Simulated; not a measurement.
# SiO2 (P3_221): O_i (6-fold void), q = −2, part 2 of 2

How does the lattice of SiO2 (P3_221) respond to O_i (6-fold void) at charge −2, and which states lie at the filling edge? The model is a cell of 72 host atoms with 1 O put in.

Plane-wave PAW DFT, PBEsol; relaxation and single points of a defect supercell at fixed charge in a uniform background.

So far: Starting point; Geometry, PBEsol.

## (2) Geometry, PBEsol (continued)

Level of this step: plane-wave PAW DFT, PBEsol; relaxation of all atoms of a defect supercell at fixed charge in a uniform background.

Step by step (22 of 25):

```csv
step,energy less that of the first step (eV),largest force component (eV/Å)
1,0.0000,4.4020
2,-2.6605,2.8920
3,-4.8958,1.6893
4,-5.4458,0.5504
6,-5.5733,0.2461
7,-5.6076,0.1987
8,-5.5789,1.3044
9,-5.6479,0.1334
10,-5.6773,0.1985
11,-5.7184,0.2835
12,-5.7510,0.5267
14,-5.8777,0.4453
15,-5.9193,0.3655
16,-5.9763,0.3411
17,-6.0452,0.7586
18,-6.1475,0.7457
19,-6.1704,0.4204
20,-6.2182,0.3242
22,-6.2289,0.0326
23,-6.2290,0.0462
24,-6.2290,0.0271
25,-6.2291,0.0034
```

Relaxation step 8 was tried and not accepted.

The atoms that moved most (Å, from the sites as typed, ahead of the random displacement, the mean shift of all atoms taken out):

```csv
atom,dx,dy,dz,length
O73,0.250,-0.887,-1.259,1.560
O9,-0.883,0.103,-0.527,1.033
O23,-0.227,-0.021,0.233,0.326
O22,0.146,-0.145,0.147,0.252
O6,-0.049,0.225,-0.072,0.242
Si37,-0.135,-0.144,0.067,0.208
O8,0.079,0.169,-0.037,0.190
O33,0.079,-0.091,0.137,0.182
```

The largest force component ends at 0.0034 eV/Å, within the tolerance of 0.02 eV/Å. The energy fell by 6.23 eV, counted from the randomly displaced start.

Neighbours of O73 at the end:

```csv
atom,distance (Å)
Si3,1.709
Si37,1.827
O9,2.006
O23,2.438
O42,2.524
O40,2.563
O43,2.798
O7,2.862
```

Among the atoms that came to bonding distance: Si3–O73 1.71 Å (from 2.18); Si37–O73 1.83 Å (from 2.65).

## (3) Single point

The relaxed structure is kept and the sampling changed to a 2×2×2 shifted mesh. This run also reports how far each state near the gap is spread, and the spin density at the nuclei.

The sampling is now a 2×2×2 shifted mesh.

Contents of qm2_M2.point/input.yaml:

```yaml
crystal:
  checkpoint: "../qm2_M2.relax.run"
  host: checkpoint
total_charge: -2
basis:
  ecutwfc: 420
  xc_grid: 2
hamiltonian:
  xc: pbesol
kpoints:
  mp_grid: { grid: [2, 2, 2], shift: [0.5, 0.5, 0.5] }
magnetization:
  spin_polarized: true
  initial_magnetization: 2
  spin_locking: { lock_magnetization: hard }
scf:
  occupations: { method: fermi_dirac, width: 0.01 }
  max_iter: 60
output:
  forces: true
  eigenvalues: true
  charged_corrections:
    epsilon: [2.49, 2.49, 2.52]
    static_epsilon: [4.62, 4.62, 4.85]
    defect_position: [0.462931, 0.173328, 0.405135]
  eigenstates: { localisation: true }
  populations: true
  efg: {}
checkpoint:
  read: "../qm2_M2.relax.run"
  write: "../qm2_M2.point.run"
  compress: false
  write_wavefunctions: false
  write_every: 100000
```

The run is started by

```sh
$ dft run input.yaml --threads 8 --pin off --max-ram 22609MiB --backend cpu --events-out ev --progress --plain --runs-dir out
```

Numbers of over 12 decimals in the logs are rounded to 6 here.

The program printed:

```text
[...]
crystal.checkpoint: the structure is that of <dir>, a `relax` run, at its step 25: its result, under pbesol at a charge of -2 e; 73 atoms read, 0 with a starting moment; crystal.structure_sha256 for this input is
[...]
Crystal: 73 atoms, lattice volume = 922.944 Å³
Basis set: ecut = 420 eV, 18049 PW (Γ), exchange–correlation on 144×144×150 points (8 copies of the dense FFT grid, shifted against one another)
Bands: 270, of which v1, the nominal top of the filled ones, is band 196 counted from 1 (195 counted from 0)
Symmetry: 1 space group operations
[...]
k-points: 4 of 8 (time reversal used)
[...]
Stability of the state it starts from, as read at its close in the collinear treatment: not read negative (Ritz values of 1 − χ₀K, real part plus size of imaginary part, from 1.0 to 1.1, by its mixing steps under no symmetry); [...]
Starting moments: Σ|m| = 2 μB on 73 of 73 sites; this step starts from the density that it was given
[...]
iter 1 solved again at ethr=4.87e-7 eV; its pass at ethr=3.10e-3 eV (dr2=1.91e-3 eV) is discarded
[...]
SCF iter   7: F=-42461.622260 eV  HF=-42461.622260 eV  |F-HF|=2.72e-9  |Δ(HF+E_count)|=   1.13e-7  Δρ=1.01e-6 (↑1.00e-6 ↓1.01e-6)  dr2=2.79e-8  dr2_m=1.18e-9  M=2.000 μB ∫|m|=2.073 μB  ethr=2.55e-11  ⟨swp⟩=7.0  Hψ=7055  notcnv=0
SCF 1 converged in 7 iterations: F = -42461.622260 eV  dr2 = 2.79e-8
[...]
SCF converged after 7 iterations
[...]
Magnetization: 2.0000 μB (197.0000 up, 195.0000 down)
Absolute magnetization: 2.0745 μB (∫|ρ↑−ρ↓|, with the PAW one-centre terms)
[...]
Per-site moments (μB) at R_I (Å): [(0.0018756, 0.663625), (0.00123425, 0.664265), (-0.000939472, 0.683243), [... 70 left out ...]
Free energy (F): -42461.622260 eV
[...]
Internal energy: -42461.622260 eV  (E = F + TS)
E sigma→0 (E₀):  -42461.622260 eV
Fermi energy:    6.813171 (↑ 9.107910, ↓ 3.915618) eV
[...]
--- Forces (eV/Å), atoms counted from 1 ---
  atom   1  Si     0.00946747     0.01115656     0.00510157
  atom   2  Si    -0.00107372     0.00701981     0.00069890
  atom   3  Si     0.00473747     0.00687461     0.00063996
  [... 3 atoms left out ...]
  atom   7  O     -0.00919961     0.00007802     0.00400475
  [... 3 atoms left out ...]
  atom  11  Si    -0.00210195    -0.00419600    -0.01289725
  [... 5 atoms left out ...]
  atom  17  O      0.01257209     0.00235052     0.00576986
  [... 5 atoms left out ...]
  atom  23  O      0.00204728    -0.00020129     0.01013761
  [... 13 atoms left out ...]
  atom  37  Si    -0.02045290    -0.00681167    -0.00118145
  [... 2 atoms left out ...]
  atom  40  O      0.00981763     0.01613125     0.01210519
  [... 2 atoms left out ...]
  atom  43  O     -0.00269394     0.00381598     0.00753894
  [... 7 atoms left out ...]
  atom  51  O      0.01097325     0.01337191    -0.01956368
  [... 21 atoms left out ...]
  atom  73  O      0.00653725    -0.00577521     0.00074375
  max |Σ_I F_I| component: 3.59e-5 eV/Å
--- PAW observables at the nuclei: V_zz in 10²¹ V/m², potentials from the cell's mean, atoms counted from 1 ---
  [... 4 lines on atoms farther from the defect left out ...]
  atom   3  Si V_zz =    -1.165827   η = 0.9868   by run symmetry: allowed
            electrostatic potential = -1354.966318 V   contact ρ = 12751.651035 e/Å³   contact ρ_s (e/Å³): all electrons -0.049979, valence -0.050071
  [... 6 lines on atoms farther from the defect left out ...]
  atom   7  O  V_zz =    +9.377494   η = 0.3140   by run symmetry: allowed
[...]
atom  11  Si V_zz =    -1.225766   η = 0.7903   by run symmetry: allowed
[...]
atom  17  O  V_zz =    +9.267278   η = 0.2347   by run symmetry: allowed
[...]
atom  23  O  V_zz =    +8.672732   η = 0.4075   by run symmetry: allowed
[...]
atom  37  Si V_zz =    -1.688831   η = 0.8450   by run symmetry: allowed
[...]
atom  40  O  V_zz =    +9.743771   η = 0.3883   by run symmetry: allowed
[...]
atom  43  O  V_zz =    +9.543729   η = 0.0990   by run symmetry: allowed
[...]
atom  51  O  V_zz =    +9.340627   η = 0.1974   by run symmetry: allowed
[...]
atom  73  O  V_zz =   -10.449161   η = 0.9271   by run symmetry: allowed
[...]
F Makov-Payne    = n/a  (the rows are of the electrons' constant alone; dft place-levels tells what screens the charge)
[...]
--- Band table (eV; the first three rows and the last of 8) ---
[...]
[... further k-points left out ...]
--- Löwdin populations: 73 sites ---
  site symbol       q [e]    m [muB]
     0     Si      2.2674     0.0245
     1     Si      2.2866     0.0179
     2     Si      2.3261    -0.0050
  [... 3 atoms left out ...]
     6      O      6.7823     0.0019
  [... 3 atoms left out ...]
    10     Si      2.2739     0.0236
  [... 5 atoms left out ...]
    16      O      6.7803     0.0047
  [... 5 atoms left out ...]
    22      O      6.7844     0.0109
  [... 13 atoms left out ...]
    36     Si      2.3249    -0.0055
  [... 2 atoms left out ...]
    39      O      6.7795     0.0029
  [... 2 atoms left out ...]
    42      O      6.7730     0.0135
  [... 7 atoms left out ...]
    50      O      6.7794     0.0060
  [... 21 atoms left out ...]
    72      O      6.5737     0.5265
  spilling = 0.013965 (of n_electrons = 392.000000)
```

Wall time 1.9 min (8 threads of Arm Neoverse V2, shared host); peak memory 8.2 GiB; 13 min of CPU time.

Under PBEsol at a 2×2×2 shifted mesh the largest force component on this structure is 0.02 eV/Å.

From eigenstates.tsv, first k-point; energies on the run's zero. The participation number counts the atoms that a state is spread over, of 73; bands count from 0.

```
spin  band  energy (eV)  occupation  participation  largest share on  share
down   189        2.316        1.00           26.0                O8   0.10
down   190        2.398        1.00           11.3               O23   0.21
down   191        2.442        1.00           19.1               O42   0.13
down   192        2.653        1.00            7.8                O8   0.30
down   193        2.806        1.00            8.4               O23   0.23
down   194        3.029        1.00            3.6               O73   0.42
down   195        4.806        0.00            2.5               O73   0.47
down   196        8.890        0.00           66.1               O68   0.02
down   197        9.518        0.00           50.0               O13   0.03
down   198        9.652        0.00           47.8               O49   0.04
down   199        9.756        0.00           65.2               O61   0.02
  up   191        2.386        1.00           26.2               O42   0.09
  up   192        2.590        1.00            7.6                O8   0.31
  up   193        2.650        1.00            6.6                O9   0.26
  up   194        2.779        1.00            8.4               O73   0.21
  up   195        3.302        1.00            2.9               O73   0.42
  up   196        8.821        1.00           65.8               O68   0.02
  up   197        9.451        0.00           50.0               O13   0.03
  up   198        9.588        0.00           48.2               O49   0.04
  up   199        9.694        0.00           64.9               O61   0.02
  up   200       10.127        0.00           51.8               O45   0.03
  up   201       10.300        0.00           56.6               O63   0.04
```

Under PBEsol at the first k-point of a 2×2×2 shifted mesh, the highest filled state is spin up, spread over 66 of 73 atoms, and the lowest empty one, 4.02 eV below it, is spin down, spread over 2 of 73 atoms.

Valence electrons by atom (Löwdin), nearest atoms first, with the excess over far atoms of the same element, which can also hold differences between inequivalent host sites (the log counts sites from 0):

| atom | distance from the centre (Å) | electrons | excess |
| --- | --- | --- | --- |
| O73 | 1.56 | 6.574 | -0.207 |
| Si3 | 2.11 | 2.326 | 0.052 |
| O40 | 2.21 | 6.780 | -0.001 |
| O17 | 2.22 | 6.780 | 0.000 |
| O23 | 2.32 | 6.784 | 0.004 |
| O7 | 2.36 | 6.782 | 0.002 |
| Si37 | 2.56 | 2.325 | 0.050 |
| O51 | 2.69 | 6.779 | -0.001 |

The largest moments in the atoms' spheres: O73 0.41, O9 0.38, O6 0.02, O43 0.01, O23 0.01, O8 0.01 μB.

Isotropic hyperfine couplings from the contact spin densities (Fermi contact term with core polarisation, no dipolar part), the largest:

```csv
atom,isotope,distance from the centre (Å),contact spin density (e/Å³),A (MHz)
Si48,29Si,6.06,0.463,-30.5
Si56,29Si,6.72,0.448,-29.5
O68,17O,7.05,0.651,-29.3
O54,17O,5.74,0.622,-28.0
O69,17O,5.18,0.621,-27.9
O67,17O,5.50,0.617,-27.7
Si64,29Si,5.30,0.408,-26.9
Si65,29Si,5.15,0.408,-26.9
Si10,29Si,5.69,0.402,-26.5
O70,17O,6.67,0.580,-26.0
```

## (4) Summary of results

| Quantity | Value |
| --- | --- |
| charge | −2 |
| total moment | 2.00 μB, locked in the input |
| energy over the lowest state of this charge, uncorrected | 3.64 eV |
| energy gained in the first finished relaxation of this state as set up | 6.23 eV, from the start as set up |
| largest displacement from the places given at the start | 1.56 Å |
| neighbours of O73 | Si 1.71, Si 1.83, O 2.01, O 2.44, O 2.52, O 2.56 Å |
| highest filled state at the first k-point | spin up, spread over 66 of 73 atoms |
| lowest empty state at the first k-point | 4.02 eV below it, spin down, spread over 2 of 73 atoms |
| largest contact hyperfine coupling | -30 MHz (29Si, Si48) |

In words: At charge −2 the cell relaxes by 6.23 eV from its start (a figure that depends in part on that start) in its first finished relaxation; after the last one (PBEsol) atoms stand up to 1.56 Å from the places given at the start; at the first k-point the highest filled state is spread over 66 of 73 atoms and the lowest empty one lies 4.02 eV below it. Another run of this charge, with another spin or start, lies 3.64 eV lower under PBEsol at a 2×2×2 shifted mesh, so this is not the ground state. The energy fell by 6.229 eV from the randomly displaced start; against the sites as typed, O73 ends farthest off, by 1.56 Å, once the mean shift is taken out. O73 ends 1.56 Å from where it was put, so the defect's name tells the start alone. Limits: PBEsol makes the gap too small and tends to spread out bound carriers.

[Logs are printed without paths, hosts, clocks, repeated set-up lines and the standing remarks that a program may print on its own settings, such as how far it seeks lower states.]

[Hosts, paths, dates, database ids (printed as entryN), source tags and the programs' standing remarks are cut or masked in the printed files.]

[A defect's name tells the site on which it was built; relaxed atoms can leave that site.]

[For some hosts the program warned that the k-mesh of the response run may be too coarse for force constants and the static dielectric constant; such warnings are not shown here.]
